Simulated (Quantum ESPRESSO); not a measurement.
# Bands by layer and vacuum level of bilayer T-HfS2, part 5 of 5

How far below the vacuum do the levels of bilayer T-HfS2 lie, and where along the normal do they sit?

Quantum ESPRESSO 7.5; DFT, PBEsol, plane waves, ultrasoft GBRV pseudopotentials, scalar-relativistic (the session's first sound run).

So far, gap on the k-mesh (eV): step 2 (relaxation) 1.24; step 3 (self-consistent run) 1.25; step 6 (with spin–orbit coupling: self-consistent run) 1.17.

## Step 8: With spin–orbit coupling

Level of this step: DFT, PBEsol, plane waves, norm-conserving PseudoDojo pseudopotentials, with spin-orbit coupling (Quantum ESPRESSO).

The bands are solved at chosen points on the fixed potential.

File bands.in:

```
&control
  calculation = 'bands'
  prefix = 'pes'
  outdir = './tmp'
  pseudo_dir = './pp'
  verbosity = 'high'
/
&system
  ibrav = 0
  nat = 6
  ntyp = 2
  ecutwfc = 58.0
  ecutrho = 232.0
  occupations = 'smearing'
  nbnd = 66
  smearing = 'fd'
  degauss = 0.00147
  noncolin = .true.
  lspinorb = .true.
/
&electrons
  conv_thr = 3.6e-08
  mixing_beta = 0.3
  electron_maxstep = 120
  mixing_mode = 'local-TF'
  diago_full_acc = .true.
/
ATOMIC_SPECIES
S 32.0600 S.upf
Hf 178.4900 Hf.upf
CELL_PARAMETERS angstrom
 3.639663910 0.000000000 0.000000000
 -1.819831950 3.152039930 0.000000000
 0.000000000 0.000000000 23.914368010
ATOMIC_POSITIONS crystal
S 0.333333330 0.666666670 0.676103080
Hf 0.000000000 0.000000000 0.616802370
S 0.666666670 0.333333330 0.557486840
S 0.333333330 0.666666670 0.442513160
Hf 0.000000000 0.000000000 0.383197630
S 0.666666670 0.333333330 0.323896920
K_POINTS crystal
61
 0.33333333 0.33333333 0.00000000 1
 0.31666667 0.31666667 0.00000000 1
 0.30000000 0.30000000 0.00000000 1
 0.28333333 0.28333333 0.00000000 1
 0.26666667 0.26666667 0.00000000 1
 0.25000000 0.25000000 0.00000000 1
 ! [... 53 more points ...]
 0.34166667 0.31666667 0.00000000 1
 0.33333333 0.33333333 0.00000000 1
```

The run is started by

```sh
> OMP_NUM_THREADS=1 mpirun -n 4 pw.x -nk 4 -in bands.in > bands.out
```

The program printed:

```text
[banner, memory and clock lines left out]
Program PWSCF v.7.5 starts

          URL

     Atomic positions and unit cell read from directory:
     ./tmp/pes.save/

     Message from routine setup:
     using ibrav=0 with symmetry is DISCOURAGED, use correct ibrav instead

     G-vector sticks info

     bravais-lattice index     =            0
     lattice parameter (alat)  =       6.8780  a.u.
     unit-cell volume          =    1851.4351 (a.u.)^3
     number of atoms/cell      =            6
     number of atomic types    =            2
     number of electrons       =        48.00
     number of Kohn-Sham states=           66
     kinetic-energy cutoff     =      58.0000  Ry
     charge density cutoff     =     232.0000  Ry
     Exchange-correlation= PBESOL
                           (   1   4  10   8   0   0   0)
     Non magnetic calculation with spin-orbit

     celldm(1)=   6.877968  celldm(2)=   0.000000  celldm(3)=   0.000000
     celldm(4)=   0.000000  celldm(5)=   0.000000  celldm(6)=   0.000000

     crystal axes: (cart. coord. in units of alat)
               a(1) = (   1.000000   0.000000   0.000000 )
               a(2) = (  -0.500000   0.866025   0.000000 )
               a(3) = (   0.000000   0.000000   6.570488 )

     reciprocal axes: (cart. coord. in units 2 pi/alat)
               b(1) = (  1.000000  0.577351 -0.000000 )
               b(2) = (  0.000000  1.154701  0.000000 )
               b(3) = (  0.000000 -0.000000  0.152196 )

     PseudoPot. # 1 for S  read from file:
     ./pp/S.upf
     Pseudo is Norm-conserving + core correction, Zval =  6.0
     Generated using ONCVPSP code by D. R. Hamann
     Using radial grid of 1146 points, 10 beta functions with:
                l(1) =   0
                l(2) =   0
                l(3) =   1
                l(4) =   1
                l(5) =   1
                l(6) =   1
                l(7) =   2
                l(8) =   2
                l(9) =   2
               l(10) =   2

     PseudoPot. # 2 for Hf read from file:
     ./pp/Hf.upf
     Pseudo is Norm-conserving + core correction, Zval = 12.0
     Generated using ONCVPSP code by D. R. Hamann
     Using radial grid of 1696 points, 14 beta functions with:
                l(1) =   0
                l(2) =   0
                l(3) =   1
                l(4) =   1
                l(5) =   1
                l(6) =   1
                l(7) =   2
                l(8) =   2
                l(9) =   2
               l(10) =   2
               l(11) =   3
               l(12) =   3
               l(13) =   3
               l(14) =   3

     atomic species   valence    mass     pseudopotential
     S                 6.00    32.06000     S ( 1.00)
     Hf               12.00   178.49000     Hf( 1.00)

     12 Sym. Ops., with inversion, found

                                    s                        frac. trans.

      isym =  1     identity

 cryst.   s( 1) = (     1          0          0      )
                  (     0          1          0      )
                  (     0          0          1      )

 cart.    s( 1) = (  1.0000000 -0.0000000  0.0000000 )
                  (  0.0000000  1.0000000  0.0000000 )
                  (  0.0000000  0.0000000  1.0000000 )

      isym =  2     180 deg rotation - cart. axis [1,0,0]

 cryst.   s( 2) = (     1          0          0      )
                  (    -1         -1          0      )
                  (     0          0         -1      )

 cart.    s( 2) = (  1.0000000 -0.0000000  0.0000000 )
                  (  0.0000000 -1.0000000  0.0000000 )
                  (  0.0000000  0.0000000 -1.0000000 )

      isym =  3     120 deg rotation - cryst. axis [0,0,1]

 cryst.   s( 3) = (     0          1          0      )
                  (    -1         -1          0      )
                  (     0          0          1      )

 cart.    s( 3) = ( -0.5000000 -0.8660258  0.0000000 )
                  (  0.8660250 -0.5000000  0.0000000 )
                  (  0.0000000  0.0000000  1.0000000 )

      isym =  4     120 deg rotation - cryst. axis [0,0,-1]

 cryst.   s( 4) = (    -1         -1          0      )
                  (     1          0          0      )
                  (     0          0          1      )

 cart.    s( 4) = ( -0.5000000  0.8660258  0.0000000 )
                  ( -0.8660250 -0.5000000  0.0000000 )
                  (  0.0000000  0.0000000  1.0000000 )

      isym =  5     180 deg rotation - cryst. axis [0,1,0]

 cryst.   s( 5) = (    -1         -1          0      )
[...]
cart.    s( 5) = ( -0.5000000 -0.8660258  0.0000000 )
[...]
isym =  6     180 deg rotation - cryst. axis [1,1,0]

 cryst.   s( 6) = (     0          1          0      )
[...]
cart.    s( 6) = ( -0.5000000  0.8660258  0.0000000 )
[...]
isym =  7     inversion

 cryst.   s( 7) = (    -1          0          0      )
[...]
cart.    s( 7) = ( -1.0000000  0.0000000  0.0000000 )
[...]
isym =  8     inv. 180 deg rotation - cart. axis [1,0,0]

 cryst.   s( 8) = (    -1          0          0      )
[...]
cart.    s( 8) = ( -1.0000000  0.0000000  0.0000000 )
[...]
isym =  9     inv. 120 deg rotation - cryst. axis [0,0,1]

 cryst.   s( 9) = (     0         -1          0      )
[...]
cart.    s( 9) = (  0.5000000  0.8660258  0.0000000 )
[...]
isym = 10     inv. 120 deg rotation - cryst. axis [0,0,-1]

 cryst.   s(10) = (     1          1          0      )
[...]
cart.    s(10) = (  0.5000000 -0.8660258  0.0000000 )
[...]
isym = 11     inv. 180 deg rotation - cryst. axis [0,1,0]

 cryst.   s(11) = (     1          1          0      )
                  (     0         -1          0      )
                  (     0          0          1      )

 cart.    s(11) = (  0.5000000  0.8660258  0.0000000 )
                  (  0.8660250 -0.5000000  0.0000000 )
                  (  0.0000000  0.0000000  1.0000000 )

      isym = 12     inv. 180 deg rotation - cryst. axis [1,1,0]

 cryst.   s(12) = (     0         -1          0      )
                  (    -1          0          0      )
                  (     0          0          1      )

 cart.    s(12) = (  0.5000000 -0.8660258  0.0000000 )
                  ( -0.8660250 -0.5000000  0.0000000 )
                  (  0.0000000  0.0000000  1.0000000 )

   Cartesian axes

     site n.     atom                  positions (alat units)
         1        S      tau(   1) = (  -0.0000000   0.5773500   4.4423272  )
[...]
k(    3) = (   0.3000000   0.5196155   0.0000000), wk =   0.0163934
        k(    4) = (   0.2833333   0.4907480   0.0000000), wk =   0.0163934
        k(    5) = (   0.2666667   0.4618804   0.0000000), wk =   0.0163934
        k(    6) = (   0.2500000   0.4330129   0.0000000), wk =   0.0163934
        k(    7) = (   0.2333333   0.4041454   0.0000000), wk =   0.0163934
        k(    8) = (   0.2166667   0.3752779   0.0000000), wk =   0.0163934
        k(    9) = (   0.2000000   0.3464103   0.0000000), wk =   0.0163934
        k(   10) = (   0.1833333   0.3175428   0.0000000), wk =   0.0163934
        k(   11) = (   0.1666667   0.2886753   0.0000000), wk =   0.0163934
        k(   12) = (   0.1500000   0.2598077   0.0000000), wk =   0.0163934
        k(   13) = (   0.1333333   0.2309402   0.0000000), wk =   0.0163934
        k(   14) = (   0.1166667   0.2020727   0.0000000), wk =   0.0163934
        k(   15) = (   0.1000000   0.1732052   0.0000000), wk =   0.0163934
        k(   16) = (   0.0833333   0.1443376   0.0000000), wk =   0.0163934
[...]
cryst. coord.
[...]
k(   54) = (   0.3916667   0.2166667   0.0000000), wk =   0.0163934
        k(   55) = (   0.3833333   0.2333333   0.0000000), wk =   0.0163934
        k(   56) = (   0.3750000   0.2500000   0.0000000), wk =   0.0163934
        k(   57) = (   0.3666667   0.2666667   0.0000000), wk =   0.0163934
        k(   58) = (   0.3583333   0.2833333   0.0000000), wk =   0.0163934
        k(   59) = (   0.3500000   0.3000000   0.0000000), wk =   0.0163934
        k(   60) = (   0.3416667   0.3166667   0.0000000), wk =   0.0163934
        k(   61) = (   0.3333333   0.3333333   0.0000000), wk =   0.0163934

     Dense  grid:   110451 G-vectors     FFT dimensions: (  36,  36, 225)

     Dynamical RAM for                 wfc:      27.82 MB

     Dynamical RAM for     wfc (w. buffer):      27.82 MB

     Dynamical RAM for           str. fact:       3.37 MB

     Dynamical RAM for           local pot:       0.00 MB

     Dynamical RAM for          nlocal pot:      54.79 MB

     Dynamical RAM for                qrad:      17.13 MB

     Dynamical RAM for          rho,v,vnew:      46.92 MB

     Dynamical RAM for           G-vectors:       7.16 MB

     Dynamical RAM for          h,s,v(r/c):       0.80 MB

     Dynamical RAM for          <psi|beta>:       0.52 MB

     Dynamical RAM for                 psi:      55.63 MB

     Dynamical RAM for                hpsi:      55.63 MB

     Dynamical RAM for      wfcinit/wfcrot:      41.82 MB

     The potential is recalculated from file :
     ./tmp/pes.save/charge-density

     Starting wfcs are   72 randomized atomic wfcs

     Band Structure Calculation
     Davidson diagonalization with overlap

     Computing kpt #:     1  of    16 on this pool

     Computing kpt #:     2  of    16 on this pool

     Computing kpt #:     3  of    16 on this pool

     Computing kpt #:     4  of    16 on this pool

     Computing kpt #:     5  of    16 on this pool

     Computing kpt #:     6  of    16 on this pool

     Computing kpt #:     7  of    16 on this pool

     Computing kpt #:     8  of    16 on this pool

     Computing kpt #:     9  of    16 on this pool

     Computing kpt #:    10  of    16 on this pool

     Computing kpt #:    11  of    16 on this pool

     Computing kpt #:    12  of    16 on this pool

     Computing kpt #:    13  of    16 on this pool

     Computing kpt #:    14  of    16 on this pool

     Computing kpt #:    15  of    16 on this pool

     Computing kpt #:    16  of    16 on this pool

     ethr =  7.50E-11,  avg # of iterations = 77.7

     End of band structure calculation

          k = 0.3333 0.5774 0.0000 ( 13806 PWs)   bands (ev):

   -61.4899 -61.4899 -61.4899 -61.4899 -35.8506 -35.8506 -35.8505 -35.8505
   -28.1814 -28.1814 -28.1813 -28.1813 -28.1183 -28.1183 -28.1182 -28.1182
   -11.2993 -11.2993 -11.2370 -11.2370 -11.2022 -11.2022 -11.1390 -11.1390
    -3.7904  -3.7904  -3.6037  -3.6037  -3.5272  -3.5272  -3.4149  -3.4149
    -3.3675  -3.3675  -3.1931  -3.1931  -1.8394  -1.8394  -1.7887  -1.7887
    -1.7620  -1.7620  -1.5206  -1.5206  -1.5182  -1.5182  -1.3739  -1.3739
     2.7809   2.7809   2.9308   2.9308   3.6145   3.6145   3.8048   3.8048
     3.8441   3.8441   4.0486   4.0486   6.0061   6.0061   6.1113   6.1113
     6.3953   6.3953

          k = 0.3167 0.5485 0.0000 ( 13786 PWs)   bands (ev):

   -61.4899 -61.4899 -61.4899 -61.4899 -35.8504 -35.8504 -35.8504 -35.8504
   -28.1816 -28.1816 -28.1815 -28.1815 -28.1173 -28.1173 -28.1171 -28.1171
   -11.3076 -11.3076 -11.2477 -11.2477 -11.1954 -11.1954 -11.1407 -11.1407
    -3.8331  -3.8331  -3.7058  -3.7058  -3.5161  -3.5161  -3.3608  -3.3608
    -3.2768  -3.2768  -3.1529  -3.1529  -1.8711  -1.8711  -1.8184  -1.8184
    -1.7691  -1.7691  -1.5185  -1.5185  -1.4751  -1.4751  -1.3535  -1.3535
     2.7796   2.7796   2.9099   2.9099   3.5756   3.5756   3.7809   3.7809
     3.9060   3.9060   4.0618   4.0618   5.9075   5.9075   6.1880   6.1880
     6.2700   6.2700

          k = 0.3000 0.5196 0.0000 ( 13804 PWs)   bands (ev):

[...]
6.4524   6.4524

          k = 0.2833 0.4907 0.0000 ( 13792 PWs)   bands (ev):

[...]
6.6672   6.6672

          k = 0.2667 0.4619 0.0000 ( 13814 PWs)   bands (ev):

[...]
6.8692   6.8692

          k = 0.2500 0.4330 0.0000 ( 13818 PWs)   bands (ev):

[...]
6.8809   6.8809

          k = 0.2333 0.4041 0.0000 ( 13810 PWs)   bands (ev):

[...]
6.7147   6.7147

          k = 0.2167 0.3753 0.0000 ( 13768 PWs)   bands (ev):

[...]
6.4868   6.4868

          k = 0.2000 0.3464 0.0000 ( 13774 PWs)   bands (ev):

[...]
6.2282   6.2282

          k = 0.1833 0.3175 0.0000 ( 13790 PWs)   bands (ev):

[...]
5.9665   5.9665

          k = 0.1667 0.2887 0.0000 ( 13791 PWs)   bands (ev):

[...]
5.7281   5.7281

          k = 0.1500 0.2598 0.0000 ( 13803 PWs)   bands (ev):

[...]
5.5489   5.5489

          k = 0.1333 0.2309 0.0000 ( 13843 PWs)   bands (ev):

[...]
5.4996   5.4996

          k = 0.1167 0.2021 0.0000 ( 13861 PWs)   bands (ev):

[...]
5.5358   5.5358

          k = 0.1000 0.1732 0.0000 ( 13879 PWs)   bands (ev):

[...]
5.5975   5.5975

          k = 0.0833 0.1443 0.0000 ( 13861 PWs)   bands (ev):

[...]
5.6676   5.6676

[...]
6.4950   6.4950

          k = 0.4417 0.3897 0.0000 ( 13808 PWs)   bands (ev):

[...]
6.5610   6.5610

          k = 0.4333 0.4041 0.0000 ( 13798 PWs)   bands (ev):

[...]
6.6150   6.6150

          k = 0.4250 0.4186 0.0000 ( 13802 PWs)   bands (ev):

[...]
6.6484   6.6484

          k = 0.4167 0.4330 0.0000 ( 13784 PWs)   bands (ev):

[...]
6.6599   6.6599

          k = 0.4083 0.4474 0.0000 ( 13794 PWs)   bands (ev):

[...]
6.6516   6.6516

          k = 0.4000 0.4619 0.0000 ( 13818 PWs)   bands (ev):

[...]
6.6261   6.6261

          k = 0.3917 0.4763 0.0000 ( 13818 PWs)   bands (ev):

[...]
2.5175   2.5175   2.5946   2.5946   3.7742   3.7742   3.7892   3.7892
     4.0882   4.0882   4.1178   4.1178   5.8397   5.8397   5.8616   5.8616
     6.5857   6.5857

          k = 0.3833 0.4907 0.0000 ( 13830 PWs)   bands (ev):

   -61.4900 -61.4900 -61.4900 -61.4900 -35.8496 -35.8496 -35.8495 -35.8495
   -28.1857 -28.1857 -28.1856 -28.1856 -28.1086 -28.1086 -28.1085 -28.1085
   -11.3797 -11.3797 -11.3247 -11.3247 -11.1497 -11.1497 -11.1134 -11.1134
    -4.1049  -4.1049  -4.0869  -4.0869  -3.4189  -3.4189  -3.2394  -3.2394
    -2.8299  -2.8299  -2.7719  -2.7719  -2.0175  -2.0175  -1.9119  -1.9119
    -1.8300  -1.8300  -1.5886  -1.5886  -1.2927  -1.2927  -1.2016  -1.2016
[... further rows ...]
```

It took 16 min on 4 MPI ranks of Arm Neoverse V1, shared host; 63 min of CPU time.

This step gave:

```
gap on the path              : 1.171 eV
least direct gap on the path : 1.881 eV
valence top on path          : 0 eV
```

The electronic bands at the labelled points (eV, zero at the valence-band maximum; v1 is the highest filled band, c1 the lowest empty one):

```tsv
point	v4	v3	v2	v1	c1	c2	c3	c4
K	-1.78	-1.78	-1.64	-1.64	2.52	2.52	2.67	2.67
halfway	-0.66	-0.66	-0.56	-0.56	2.22	2.22	2.34	2.34
Γ	-0.12	-0.12	0.00	0.00	1.88	1.88	1.91	1.91
halfway	-0.74	-0.74	-0.35	-0.35	1.55	1.55	1.59	1.59
M	-1.18	-1.18	-0.91	-0.91	1.17	1.17	1.21	1.21
halfway	-1.54	-1.54	-1.23	-1.23	1.94	1.94	2.07	2.07
K	-1.78	-1.78	-1.64	-1.64	2.52	2.52	2.67	2.67
```

The path shows an indirect gap of 1.17 eV (valence top at Γ, conduction bottom at M). The least direct gap is 1.88 eV.

## Step 9: Outcome

```json
{
 "ionisation potential": "6.41 eV",
 "electron affinity (Kohn–Sham)": "5.16 eV"
}
```

What this shows: The valence top of bilayer T-HfS2 lies 6.41 eV below the vacuum and the lowest empty level 5.16 eV without spin–orbit coupling (6.31 and 5.14 eV with it). The gap on the path is indirect, from Γ to M; with spin–orbit coupling it is indirect, from Γ to M, 1.17 eV. The structure comes from a computed Materials Project entry, not from a measurement. The in-plane lattice is the parent's, not this functional's own, and band edges are sensitive to such strain. The affinity uses the Kohn–Sham gap, which is too small, so the true affinity is lower and the true ionisation potential usually higher.

[Logs are printed without paths, hosts, clocks, repeated set-up lines and the standing remarks that a program may print on its own settings, such as how far it seeks lower states.]

[Hosts, paths, dates, database ids (printed as entryN), source tags and the programs' standing remarks are cut or masked in the printed files.]

[Maps of the electrostatic potential energy from the unnamed code leave out the sawtooth potential of an applied field or a dipole correction, so their vacuum need not be flat; work functions include it.]
